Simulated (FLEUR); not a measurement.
## GdTe: exchange couplings by hand from total energies

Can a spin model with one coupling foretell the energy of a further order of GdTe?

Program: FLEUR MaX-R8.1. Level of theory: LDA (VWN) with U = 4.02 eV, J = 0.7 eV on Gd f; all-electron FLAPW, Dirac cores, scalar-relativistic bands. Results are calculated unless marked as measured.

**1. The structure**

It takes space group Fm-3m (No. 225, cubic). The conventional cell has a = 6.226 Å, b = 6.226 Å, c = 6.226 Å, α = 90.00°, β = 90.00°, γ = 90.00°. Nearest to Gd lie 6 Te at 3.11 Å. Te has 6 Gd at 3.11 Å nearest. Farther neighbours and most contacts between anions are not listed.

Structure file:

```xyz
2
Lattice="0.0000 3.1129 3.1129 3.1129 0.0000 3.1129 3.1129 3.1129 0.0000" Properties=species:S:1:pos:R:3 pbc="T T T"
Gd    0.0000    0.0000    0.0000
Te    3.1129    3.1129    3.1129
```

The cell comes from a database of computed structures and need not be the stable phase.

**2. The parallel order**

All energies count from this run. The U counters the self-interaction that shrinks the moments of a localised shell.

The file n_mmp_mat seeds the f occupations with whole cubic orbitals by Hund's first rule, so that the U acts from the first pass. inpgen writes inp.xml from crystal.txt; cutoffs, mixing, functional, smearing and local orbitals are then set in the file. The k list default-1 (kpts.xml, not shown) is a Γ-centred 6×6×6 mesh; where the ranks do not divide the number of points, some are split in two of half the weight.

File inp.xml:

```
<?xml version="1.0" encoding="UTF-8" standalone="no"?>
<fleurInput fleurInputVersion="0.39">
   <comment>
      GdTe
   </comment>
   <calculationSetup>
      <cutoffs Kmax="3.6" Gmax="10.8" GmaxXC="10.8" numbands="0"/>
      <scfLoop itmax="130" minDistance="0.0001" maxIterBroyd="15" imix="Anderson" alpha="0.05" precondParam="0.0" spinf="2.0" sdNocoIR="T"/>
      <coreElectrons ctail="T" frcor="F" kcrel="0" coretail_lmax="0"/>
      <xcFunctional name="vwn" relativisticCorrections="F"/>
      <magnetism jspins="2"/>
      <soc l_soc="F" theta="0.0" phi="0.0" spav="F"/>
      <expertModes spex="0" secvar="F"/>
      <geometryOptimization l_f="F" forcealpha="1.0" forcemix="BFGS" epsdisp="0.00001" epsforce="0.00001"/>
      <ldaU l_linMix="F" mixParam="0.05" spinf="1.0"/>
   </calculationSetup>
   <cell>
      <bzIntegration valenceElectrons="34.0" mode="hist" fermiSmearingEnergy="0.00293995">
         <kPointListSelection listName="default-1"/>
         <xi:include xmlns:xi="http://www.w3.org/2001/XInclude" href="kpts.xml"> </xi:include>
      </bzIntegration>
      <xi:include xmlns:xi="http://www.w3.org/2001/XInclude" href="sym.xml"> </xi:include>
      <bulkLattice scale="1.0">
         <bravaisMatrix>
            <row-1>    0.0000000000000000     5.8825827481224611     5.8825827481224611</row-1>
            <row-2>    5.8825827481224611     0.0000000000000000     5.8825827481224611</row-2>
            <row-3>    5.8825827481224611     5.8825827481224611     0.0000000000000000</row-3>
         </bravaisMatrix>
      </bulkLattice>
   </cell>
   <atomSpecies>
      <species name="Gadolinium7.000" element="Gd" atomicNumber="64">
         <mtSphere radius="2.8" gridPoints="925" logIncrement="0.014"/>
         <atomicCutoffs lmax="10" lnonsphr="8"/>
         <electronConfig flipSpins="F">
            <coreConfig>(1s1/2) (2s1/2) (2p1/2) (2p3/2) (3s1/2) (3p1/2) (3p3/2) (4s1/2) (3d3/2) (3d5/2) (4p1/2) (4p3/2) (4d3/2) (4d5/2)</coreConfig>
            <valenceConfig>(5s1/2) (5p1/2) (5p3/2) (6s1/2) (4f5/2) (4f7/2) (5d3/2) (5d5/2)</valenceConfig>
            <stateOccupation state="(4f5/2)" spinUp="2.5" spinDown="0.5"/>
            <stateOccupation state="(4f7/2)" spinUp="4.0" spinDown="0.0"/>
            <stateOccupation state="(5d3/2)" spinUp="0.4" spinDown="0.0"/>
            <stateOccupation state="(5d5/2)" spinUp="0.6" spinDown="0.0"/>
         </electronConfig>
         <energyParameters s="6" p="6" d="5" f="4"/>
         <ldaU l="3" U="4.02" J="0.7" l_amf="F"/>
         <lo type="SCLO" l="0" n="5" eDeriv="0"/>
         <lo type="SCLO" l="1" n="5" eDeriv="0"/>
      </species>
      <species name="Tellurium (Te)" element="Te" atomicNumber="52">
         <mtSphere radius="2.8" gridPoints="925" logIncrement="0.014"/>
         <atomicCutoffs lmax="10" lnonsphr="8"/>
         <electronConfig flipSpins="F">
            <coreConfig>(1s1/2) (2s1/2) (2p1/2) (2p3/2) (3s1/2) (3p1/2) (3p3/2) (4s1/2) (3d3/2) (3d5/2) (4p1/2) (4p3/2)</coreConfig>
            <valenceConfig>(5s1/2) (4d3/2) (4d5/2) (5p1/2) (5p3/2)</valenceConfig>
            <stateOccupation state="(5p1/2)" spinUp="0.666667" spinDown="0.666667"/>
            <stateOccupation state="(5p3/2)" spinUp="1.333333" spinDown="1.333333"/>
         </electronConfig>
         <energyParameters s="5" p="5" d="5" f="4"/>
         <lo type="SCLO" l="2" n="4" eDeriv="0"/>
      </species>
   </atomSpecies>
   <atomGroups>
      <atomGroup species="Gadolinium7.000">
         <relPos label="                   1">.0000000000 .0000000000 .0000000000</relPos>
         <force calculate="T" relaxXYZ="TTT"/>
      </atomGroup>
      <atomGroup species="Tellurium (Te)">
         <relPos label="                   2">1.000/2.000 1.000/2.000 1.000/2.000</relPos>
         <force calculate="T" relaxXYZ="TTT"/>
      </atomGroup>
   </atomGroups>
   <output dos="F" band="F" slice="F">
      <bandDOS minEnergy="-.5*Htr" maxEnergy="0.5*Htr" sigma="0.015" storeEVData="T"/>
      <plotting iplot="0" polar="F">
         <plot TwoD="T" vec1="  1.0  0.0  0.0" vec2="  0.0  1.0  0.0" vec3="  0.0  0.0  1.0" zero="  0.0  0.0  0.0" file="plot"/>
      </plotting>
      <moessbauerParams electricFieldGradient="F" isomerShift="F" coreHyperfine="F" valenceHyperfine="F"/>
   </output>
</fleurInput>
```

File crystal.txt:

```
GdTe
&input film=F cartesian=F /
0.00000000000  3.11292873160  3.11292873160
3.11292873160  0.00000000000  3.11292873160
3.11292873160  3.11292873160  0.00000000000
1.8897261246
1.0 1.0 1.0

2
64 0.00000000000  0.00000000000  0.00000000000 : 7.000
52 0.50000000000  0.50000000000  0.50000000000

&kpt div1=6 div2=6 div3=6 gamma=T /
```

The run is started by

```console
OMP_NUM_THREADS=1 inpgen -f crystal.txt > inpgen.log  # inp.xml is then edited as shown
OMP_NUM_THREADS=1 mpirun -n 4 fleur_MPI > fleur.log
```

What it wrote:

```text
Welcome to FLEUR        (www.flapw.de)
      MaX-Release 8.1          (www.max-centre.eu)

 ========== k-point set info ==========
 Selected k-point list: default-1
 k-point list type: mesh
 6 x 6 x 6
 Number of k points: 16

 [... set-up left out ...]
 Iteration:     1   Distance:      17.94793621 me/bohr^3
 Iteration:     2   Distance:      17.16670256 me/bohr^3
 Iteration:     3   Distance:       2.03822239 me/bohr^3
 Iteration:     4   Distance:       1.56524702 me/bohr^3
 Iteration:     5   Distance:       0.63581653 me/bohr^3
[...]
[... left out ...]
            <freeEnergy value="-18064.4433817512"/>
            <extrapolationTo0K value="-18064.4428817375"/>
         </totalEnergy>
         [... left out ...]
         <ldaUDensityMatrixConvergence>
            <distance spin="1" distance="0.000000"/>
            <distance spin="2" distance="0.000001"/>
         </ldaUDensityMatrixConvergence>
         <densityConvergence units="me/bohr^3">
            <chargeDensity spin="1" distance="0.0000281355"/>
            <chargeDensity spin="2" distance="0.0000237337"/>
            <overallChargeDensity distance="0.0000475434"/>
            <spinDensity distance="0.0000211993"/>
         </densityConvergence>
      </iteration>
```

Run time: 11 s. Hardware: 4 MPI ranks of Arm Neoverse V2, shared host; peak memory 0.22 GiB.

Spin moment in the muffin-tin sphere by atom:

```
atom  spin moment in the muffin-tin sphere (μB)
 Gd1                                       7.06
 Te2                                      -0.03
```

Numbers from this step:

```
free energy                                                       : -491558.5462 eV
program's band gap on this mesh (in a metal only a level spacing) : 0 eV
magnetization                                                     : 7.125 μB
final state                                                       : ferromagnetic
```

After 18 cycles the largest moment stands at 7.06 μB.

**3. The orders used for the fit**

The other orders were run with the same settings, on meshes that hold the same points. Free energies are divided by the number of Gd atoms; q is in fractions of the reciprocal vectors of the first run's cell.

```
            order  atoms   mesh  free energy (eV)     eV per Gd  largest moment (μB)
              F +      2  6×6×6      -491558.5462  -491558.5462                 7.06
AF q=(0,0,1/2) +-      4  6×6×3      -983117.1514  -491558.5757                 7.13
```

**4. Counting neighbours**

With E = −Σ J e_i·e_j over ordered pairs of unit vectors, turning a neighbour from parallel to opposed costs 2J a Gd atom. So an order lies 2 Σ n J over the parallel one, n being the opposed neighbours in each shell.

```
shell  distance (Å)  neighbours  opposed in AF q=(0,0,1/2) +-  opposed in AF q=(0,1/2,1/2) +-
   J1          4.40          12                             6                               8
   J2          6.23           6                             6                               0
```

Only J1 is kept.

**5. Solving**

```
2 × 6 × J1 = -29.5 meV    (AF q=(0,0,1/2) +-)
J1 = -2.46 meV
```

**6. The test**

The couplings now give the orders that were left out:

```
2 × 8 × (-2.46) = -39.4 meV    (AF q=(0,1/2,1/2) +-)
```

The runs themselves:

```
              order  atoms   mesh  free energy (eV)     eV per Gd  largest moment (μB)  over the parallel order (meV)  foretold (meV)
AF q=(0,1/2,1/2) +-      4  6×3×6      -983117.1050  -491558.5525                 7.06                           -6.3           -39.4
```

**7. One more shell**

One try is to add the next shell, though changing moments can also cause the miss. Both differences then fix both couplings, and no order is left for a test.

```
2 × 6 × J1 + 2 × 6 × J2 = -29.5 meV    (AF q=(0,0,1/2) +-)
2 × 8 × J1 = -6.3 meV    (AF q=(0,1/2,1/2) +-)
J1 = -0.39 meV
J2 = -2.06 meV
```

**8. Summary of results**

- effective coupling of the reversed pairs, counted on J1 (Gd–Gd at 4.40 Å): -2.46 meV
- largest miss on the orders left out: 33 meV
- J1 with two shells: -0.39 meV
- J2 with two shells: -2.06 meV

**Reading.** The model misses the order left out by 33 meV, 112 % of the largest distance from the parallel order, so it fails: these couplings alone don't describe the crystal. With the next shell added the couplings are J1 = -0.39 and J2 = -2.06 meV, untested. The largest moments of the orders differ by 0.96 % of the greatest. One difference fixes one number: it sums all reversed shells and need not be the coupling of the nearest one, even in sign. The f shell is half filled, so the spin-only picture is fair.

[Logs and program files are shortened in this print: banners, set-up blocks, solver, clock and traceback lines can be left out without a mark of their own.]

[Logs are printed without paths, hosts, clocks, repeated set-up lines and the standing remarks that a program may print on its own settings, such as how far it seeks lower states.]

[Hosts, paths, dates, database ids (printed as entryN), source tags and the programs' standing remarks are cut or masked in the printed files.]

[Where a cell is said to come from a database of computed structures, the database is the Materials Project.]
